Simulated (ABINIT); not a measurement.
# Li3OBr (Pm-3m): G0W0 in ABINIT against the screening cutoff in the self-energy

Wanted: the cheapest screening cutoff in the self-energy that holds the gap of Li3OBr (Pm-3m).

Program: ABINIT 10.8.3. Level of theory: LDA and many-body steps on it, plane waves. Results are calculated unless marked as measured.

### 1. The starting structure

The structure is cubic, space group Pm-3m (No. 221). Conventional cell: a = 3.949 Å, b = 3.949 Å, c = 3.949 Å, α = 90.00°, β = 90.00°, γ = 90.00°. Li has 2 O at 1.97 Å and 8 Li at 2.79 Å and 4 Br at 2.79 Å nearest. Br has 12 Li at 2.79 Å nearest. Nearest to O lie 6 Li at 1.97 Å. Farther neighbours and most contacts between anions are not listed.

The cell and positions are those that the Materials Project relaxed with its own functionals (PBE, PBE+U or r2SCAN), kept fixed.

### 2. Screening, 2×2×2 mesh, 111 bands, screening to 176.9 eV

This step: ABINIT 10.8.3; RPA screening on LDA, plane waves, norm-conserving pseudopotentials.

The RPA dielectric matrix is built and inverted for each q.

The input, run.abi:

```
acell 3*1.0 Angstrom
rprim 
  3.948643000000 0.000000000000 0.000000000000
  0.000000000000 3.948643000000 0.000000000000
  0.000000000000 0.000000000000 3.948643000000
ntypat 3
znucl 3 35 8
natom 5
typat 1 1 1 2 3
xred 
  0.500000000000 0.000000000000 0.000000000000
  0.000000000000 0.000000000000 0.500000000000
  0.000000000000 0.500000000000 0.000000000000
  0.500000000000 0.500000000000 0.500000000000
  0.000000000000 0.000000000000 0.000000000000
pp_dirpath "pseudos"
pseudos "Li.upf, Br.upf, O.upf"
ecut 36
ngkpt 2 2 2
nshiftk 1
shiftk 0 0 0
kptopt 1
chksymbreak 0
istwfk *1
occopt 1
irdwfk 1
optdriver 3
nband 111
ecuteps 6.5
inclvkb 2
awtr 1
symchi 1
indata_prefix "in"
outdata_prefix "out"
tmpdata_prefix "tmp"
```

The run is started by

```
> OMP_NUM_THREADS=1 mpirun -n 4 abinit run.abi > log
```

Output:

```text
.Version 10.8.3 of ABINIT. v10.8.2 released Aug 2026.

 Symmetries : space group Pm -3 m (#221); Bravais cP (primitive cubic)
[... echo of the input left out ...]
== DATASET  1 ==================================================================
-   mpi_nproc: 4, omp_nthreads: 1 (-1 if OMP is not activated)

--- !DatasetInfo
iteration_state: {dtset: 1, }
dimensions: {natom: 5, nkpt: 4, mband: 111, nsppol: 1, nspinor: 1, nspden: 1, mpw: 4337, }
cutoff_energies: {ecut:  36.0, pawecutdg:  -1.0, }
electrons: {nelect:   2.20000000E+01, charge:   0.00000000E+00, occopt:   1.00000000E+00, tsmear:   1.00000000E-02, }

 SCREENING: Calculation of the susceptibility and dielectric matrices

 Based on a program developped by R.W. Godby, V. Olevano, G. Onida, and L. Reining.
 Incorporated in ABINIT by V. Olevano, G.-M. Rignanese, and M. Torrent.
.Using double precision arithmetic ; gwpc =  8

[... cell and pseudopotentials left out ...]
--------------------------------------------------------------------------------

 ==== K-mesh for the wavefunctions ====
 Number of points in the irreducible wedge :     4
[... list of points left out ...]
 Together with 48 symmetry operations and time-reversal symmetry
 yields     8 points in the full Brillouin Zone.

 ==== Q-mesh for the screening function ====
 Number of points in the irreducible wedge :     4
[... list of points left out ...]
 Together with 48 symmetry operations and time-reversal symmetry
 yields     8 points in the full Brillouin Zone.

 setmesh: FFT mesh size selected  =    30x   30x   30
          total number of points  =        27000

 vcoul_init : cutoff-mode = AUXILIARY_FUNCTION
 q-points for optical limit:   1
     1)      0.000010    0.000020    0.000030

- screening: taking advantage of time-reversal symmetry
- Maximum band index for partially occupied states nbvw = 11
- Remaining bands to be divided among processors   nbcw = 100
- Number of bands treated by each node ~25

 Number of electrons calculated from density =   22.0000; Expected =   22.0000
 average of density, n =  0.052952
 r_s =    1.6520
 omega_plasma =   22.1971 [eV]

 calculating chi0 at frequencies [eV] :
  1    0.000000E+00    0.000000E+00
  2    0.000000E+00    2.219713E+01

--------------------------------------------------------------------------------
  q-point number  1        q = ( 0.000000, 0.000000, 0.000000) [r.l.u.]
--------------------------------------------------------------------------------
[... chi0 elements left out ...]
 For q-point:  0.000010 0.000020 0.000030
  dielectric constant =   4.4820
  dielectric constant without local fields =   5.0487

  Average fulfillment of the sum rule on Im[epsilon] for q-point    1 :     72.37  [%]
[... wings left out ...]
  q-point number  2        q = ( 0.500000, 0.000000, 0.000000) [r.l.u.]
--------------------------------------------------------------------------------
[... chi0 elements left out ...]
  Average fulfillment of the sum rule on Im[epsilon] for q-point    2 :     78.52  [%]

 [... 2 further q-points ...]
```

Run time: 14 s. Hardware: 4 MPI ranks of Arm Neoverse N1, shared host; peak memory 0.68 GiB.

Numbers from this step:

```
ε∞ with local fields, on this mesh, along the program's q direction : 4.482
the same without local fields                                       : 5.049
plasma frequency                                                    : 22.20 eV
plane waves in the screening matrix                                 : 341
```

Local fields lower ε∞ by 11 %. On a Γ-centred mesh this coarse the value itself is usually too large, while a short band sum pulls it down.

### 3. 0.7 Ha

This step: G0W0 on LDA, plane waves, norm-conserving pseudopotentials.

run.abi, as its differences from that of step 2:

```diff
@@ -26,8 +26,17 @@
 irdwfk 1
-optdriver 3
+optdriver 4
 nband 111
-ecuteps 6.5
-inclvkb 2
-awtr 1
-symchi 1
+gwcalctyp 0
+ecutsigx 36
+symsigma 1
+nkptgw 2
+kptgw 
+  0.5000000000 0.5000000000 0.0000000000
+  0.0000000000 0.0000000000 0.0000000000
+bdgw 
+  10 13
+  9 14
+ecuteps 0.7
+irdscr 1
+ppmodel 1
 indata_prefix "in"
```

Output:

```text
.Version 10.8.3 of ABINIT. v10.8.2 released Aug 2026.

 Symmetries : space group Pm -3 m (#221); Bravais cP (primitive cubic)
[... echo of the input left out ...]
== DATASET  1 ==================================================================
-   mpi_nproc: 4, omp_nthreads: 1 (-1 if OMP is not activated)

--- !DatasetInfo
iteration_state: {dtset: 1, }
dimensions: {natom: 5, nkpt: 4, mband: 111, nsppol: 1, nspinor: 1, nspden: 1, mpw: 4337, }
cutoff_energies: {ecut:  36.0, pawecutdg:  -1.0, }
electrons: {nelect:   2.20000000E+01, charge:   0.00000000E+00, occopt:   1.00000000E+00, tsmear:   1.00000000E-02, }

 SIGMA: Calculation of the GW corrections

 Based on a program developped by R.W. Godby, V. Olevano, G. Onida, and L. Reining.
 Incorporated in ABINIT by V. Olevano, G.-M. Rignanese, and M. Torrent.
.Using double precision arithmetic ; gwpc =  8

[... cell and pseudopotentials left out ...]
--------------------------------------------------------------------------------

 ==== K-mesh for the wavefunctions ====
 Number of points in the irreducible wedge :     4
[... list of points left out ...]
 Together with 48 symmetry operations and time-reversal symmetry
 yields     8 points in the full Brillouin Zone.

 ==== Q-mesh for screening function ====
 Number of points in the irreducible wedge :     4
[... list of points left out ...]
 Together with 48 symmetry operations and time-reversal symmetry
 yields     8 points in the full Brillouin Zone.

 vcoul_init : cutoff-mode = AUXILIARY_FUNCTION
 q-points for optical limit:   1
     1)      0.000010    0.000020    0.000030
 setmesh: FFT mesh size selected  =    45x   45x   45
          total number of points  =        91125

 Number of electrons calculated from density =   22.0000; Expected =   22.0000
 average of density, n =  0.052952
 r_s =    1.6520
 omega_plasma =   22.1971 [eV]

 === KS Band Gaps ===
  >>>> For spin  1
   Minimum direct gap =   4.2527 [eV], located at k-point      :   0.5000  0.5000  0.0000
   Fundamental gap    =   4.2527 [eV], Top of valence bands at :   0.5000  0.5000  0.0000
                                       Bottom of conduction at :   0.5000  0.5000  0.0000
 SIGMA fundamental parameters:
 PLASMON POLE MODEL  1
 number of plane-waves for SigmaX                 4337
 number of plane-waves for SigmaC and W              7
 number of plane-waves for wavefunctions          4337
 number of bands                                   111
 number of independent spin polarizations            1
 number of spinorial components                      1
 number of k-points in IBZ                           4
 number of q-points in IBZ                           4
 number of symmetry operations                      48
 number of k-points in BZ                            8
 number of q-points in BZ                            8
 number of frequencies for dSigma/dE                 9
 frequency step for dSigma/dE [eV]                0.25
 number of omega for Sigma on real axis              0
 max omega for Sigma on real axis  [eV]           0.00
 zcut for avoiding poles [eV]                     0.10

 EPSILON^-1 parameters (SCR file):
 dimension of the eps^-1 matrix on file            341
 dimension of the eps^-1 matrix used                 7
 number of plane-waves for wavefunctions          4337
 number of bands                                   111
 number of q-points in IBZ                           4
 number of frequencies                               2
 number of real frequencies                          1
 number of imag frequencies                          1

 matrix elements of self-energy operator (all in [eV])

 Perturbative Calculation

--- !SelfEnergy_ee
iteration_state: {dtset: 1, }
kpoint     : [   0.500,    0.500,    0.000, ]
spin       : 1
KS_gap     :    4.253
QP_gap     :    7.578
Delta_QP_KS:    3.326
data: !SigmaeeData |
     Band     E0 <VxcDFT>   SigX SigC(E0)      Z dSigC/dE  Sig(E)    E-E0       E
       10   1.879 -17.936 -22.847   2.934   0.848  -0.180 -19.612  -1.676   0.204
       11   1.879 -17.936 -22.847   2.934   0.848  -0.180 -19.612  -1.676   0.204
       12   6.132  -8.594  -3.577  -3.094   0.858  -0.166  -6.944   1.650   7.782
       13   7.831 -10.111  -5.108  -3.074   0.857  -0.167  -8.458   1.653   9.484

--- !SelfEnergy_ee
iteration_state: {dtset: 1, }
kpoint     : [   0.000,    0.000,    0.000, ]
spin       : 1
KS_gap     :    4.876
QP_gap     :    8.038
Delta_QP_KS:    3.162
data: !SigmaeeData |
     Band     E0 <VxcDFT>   SigX SigC(E0)      Z dSigC/dE  Sig(E)    E-E0       E
        9   1.464 -16.850 -21.555   2.908   0.848  -0.180 -18.373  -1.523  -0.059
       10   1.464 -16.850 -21.555   2.908   0.848  -0.180 -18.373  -1.523  -0.059
       11   1.464 -16.850 -21.555   2.908   0.848  -0.180 -18.373  -1.523  -0.059
       12   6.340 -10.237  -5.215  -3.108   0.856  -0.168  -8.598   1.639   7.980
       13   8.012  -8.680  -3.736  -3.180   0.855  -0.169  -7.171   1.509   9.521
       14   8.012  -8.680  -3.736  -3.180   0.855  -0.169  -7.171   1.509   9.521

== END DATASET(S) ==============================================================
================================================================================

 -outvars: echo values of variables after computation  --------
           etotal      0.0000000000E+00
            nband         111
             nkpt           4
          spgroup         221
 [... the other variables as echoed above ...]

 Calculation completed.
```

It took 4.9 s on 4 MPI ranks; peak memory 0.23 GiB.

Numbers from this step:

* G0W0 gap on the points computed: 7.578 eV
* starting gap on the mesh: 4.253 eV
* k of the valence top: 0.5, 0.5, 0
* k of the conduction bottom: 0.5, 0.5, 0
* Z at the valence top: 0.848
* Z at the conduction bottom: 0.858
* least direct G0W0 gap on the computed points: 7.578 eV

### 4. 1.3 Ha

run.abi, as its differences from that of step 3:

```diff
@@ -38,3 +38,3 @@
   9 14
-ecuteps 0.7
+ecuteps 1.3
 irdscr 1
```

Output:

```text
.Version 10.8.3 of ABINIT. v10.8.2 released Aug 2026.

 Symmetries : space group Pm -3 m (#221); Bravais cP (primitive cubic)
[... echo of the input left out ...]
== DATASET  1 ==================================================================
-   mpi_nproc: 4, omp_nthreads: 1 (-1 if OMP is not activated)

--- !DatasetInfo
iteration_state: {dtset: 1, }
dimensions: {natom: 5, nkpt: 4, mband: 111, nsppol: 1, nspinor: 1, nspden: 1, mpw: 4337, }
cutoff_energies: {ecut:  36.0, pawecutdg:  -1.0, }
electrons: {nelect:   2.20000000E+01, charge:   0.00000000E+00, occopt:   1.00000000E+00, tsmear:   1.00000000E-02, }

 SIGMA: Calculation of the GW corrections

 Based on a program developped by R.W. Godby, V. Olevano, G. Onida, and L. Reining.
 Incorporated in ABINIT by V. Olevano, G.-M. Rignanese, and M. Torrent.
.Using double precision arithmetic ; gwpc =  8

[... cell and pseudopotentials left out ...]
--------------------------------------------------------------------------------

 ==== K-mesh for the wavefunctions ====
 Number of points in the irreducible wedge :     4
[... list of points left out ...]
 Together with 48 symmetry operations and time-reversal symmetry
 yields     8 points in the full Brillouin Zone.

 ==== Q-mesh for screening function ====
 Number of points in the irreducible wedge :     4
[... list of points left out ...]
 Together with 48 symmetry operations and time-reversal symmetry
 yields     8 points in the full Brillouin Zone.

 vcoul_init : cutoff-mode = AUXILIARY_FUNCTION
 q-points for optical limit:   1
     1)      0.000010    0.000020    0.000030
 setmesh: FFT mesh size selected  =    45x   45x   45
          total number of points  =        91125

 Number of electrons calculated from density =   22.0000; Expected =   22.0000
[...]
number of omega for Sigma on real axis              0
 max omega for Sigma on real axis  [eV]           0.00
 zcut for avoiding poles [eV]                     0.10

 EPSILON^-1 parameters (SCR file):
 dimension of the eps^-1 matrix on file            341
 dimension of the eps^-1 matrix used                27
 number of plane-waves for wavefunctions          4337
 number of bands                                   111
 number of q-points in IBZ                           4
 number of frequencies                               2
 number of real frequencies                          1
 number of imag frequencies                          1

 matrix elements of self-energy operator (all in [eV])

 Perturbative Calculation

--- !SelfEnergy_ee
iteration_state: {dtset: 1, }
kpoint     : [   0.500,    0.500,    0.000, ]
spin       : 1
KS_gap     :    4.253
QP_gap     :    6.503
Delta_QP_KS:    2.251
data: !SigmaeeData |
     Band     E0 <VxcDFT>   SigX SigC(E0)      Z dSigC/dE  Sig(E)    E-E0       E
       10   1.879 -17.936 -22.847   3.532   0.809  -0.237 -19.051  -1.115   0.764
       11   1.879 -17.936 -22.847   3.532   0.809  -0.237 -19.051  -1.115   0.764
       12   6.132  -8.594  -3.577  -3.665   0.840  -0.190  -7.458   1.135   7.267
[...]
--- !SelfEnergy_ee
iteration_state: {dtset: 1, }
kpoint     : [   0.000,    0.000,    0.000, ]
spin       : 1
KS_gap     :    4.876
QP_gap     :    6.979
Delta_QP_KS:    2.102
data: !SigmaeeData |
     Band     E0 <VxcDFT>   SigX SigC(E0)      Z dSigC/dE  Sig(E)    E-E0       E
[...]
13   8.012  -8.680  -3.736  -3.686   0.835  -0.197  -7.629   1.052   9.064
       14   8.012  -8.680  -3.736  -3.686   0.835  -0.197  -7.629   1.052   9.064

== END DATASET(S) ==============================================================
================================================================================

 -outvars: echo values of variables after computation  --------
           etotal      0.0000000000E+00
            nband         111
             nkpt           4
          spgroup         221
 [... the other variables as echoed above ...]

 Calculation completed.
```

Wall time 5.2 s (4 MPI ranks); peak memory 0.23 GiB.

This step gave:

```
G0W0 gap on the points computed              : 6.503 eV
starting gap on the mesh                     : 4.253 eV
k of the valence top                         : 0.5, 0.5, 0
k of the conduction bottom                   : 0.5, 0.5, 0
Z at the valence top                         : 0.809
Z at the conduction bottom                   : 0.84
least direct G0W0 gap on the computed points : 6.503 eV
```

### 5. 2.3 Ha

The self-energy is evaluated for the states that the input lists, and the levels follow from it, in one-shot runs by the linearised quasiparticle equation.

run.abi, as its differences from that of step 4:

```diff
@@ -38,3 +38,3 @@
   9 14
-ecuteps 1.3
+ecuteps 2.3
 irdscr 1
```

Output:

```text
.Version 10.8.3 of ABINIT. v10.8.2 released Aug 2026.

 Symmetries : space group Pm -3 m (#221); Bravais cP (primitive cubic)
[... echo of the input left out ...]
== DATASET  1 ==================================================================
-   mpi_nproc: 4, omp_nthreads: 1 (-1 if OMP is not activated)

--- !DatasetInfo
iteration_state: {dtset: 1, }
dimensions: {natom: 5, nkpt: 4, mband: 111, nsppol: 1, nspinor: 1, nspden: 1, mpw: 4337, }
cutoff_energies: {ecut:  36.0, pawecutdg:  -1.0, }
[...]
Band     E0 <VxcDFT>   SigX SigC(E0)      Z dSigC/dE  Sig(E)    E-E0       E
[...]
13   8.012  -8.680  -3.736  -3.786   0.832  -0.201  -7.716   0.964   8.976
       14   8.012  -8.680  -3.736  -3.786   0.832  -0.201  -7.716   0.964   8.976

== END DATASET(S) ==============================================================
================================================================================

 -outvars: echo values of variables after computation  --------
           etotal      0.0000000000E+00
            nband         111
             nkpt           4
          spgroup         221
 [... the other variables as echoed above ...]

 Calculation completed.
```

Wall time 5.7 s (4 MPI ranks); peak memory 0.2 GiB.

Numbers from this step:

```
G0W0 gap on the points computed              : 6.081 eV
starting gap on the mesh                     : 4.253 eV
k of the valence top                         : 0.5, 0.5, 0
k of the conduction bottom                   : 0.5, 0.5, 0
least direct G0W0 gap on the computed points : 6.081 eV
```

The gap on the mesh goes from 4.25 eV to 6.08 eV, a correction of +1.83 eV.

(Part 1 of 2 ends here.)

[Paths, hosts, dates, memory and timing lines, banners, echoed tables and standing remarks are left out of the program output.]

[Logs are printed without paths, hosts, clocks, repeated set-up lines and the standing remarks that a program may print on its own settings, such as how far it seeks lower states.]

[Runs of the session that timed out or met a known fault of the program may be left out.]

[Hosts, paths, dates, database ids (printed as entryN), source tags and the programs' standing remarks are cut or masked in the printed files.]

[G0W0 gaps are taken among the corrected bands and points alone; a level outside them can change the order at an edge.]

[Where the unnamed code stands beside ABINIT at settings called matched, ABINIT's density can come from a denser mesh and the files from another edition; pairs whose starting gaps differed by over 0.03 eV were left out, so agreement reads better than it is.]
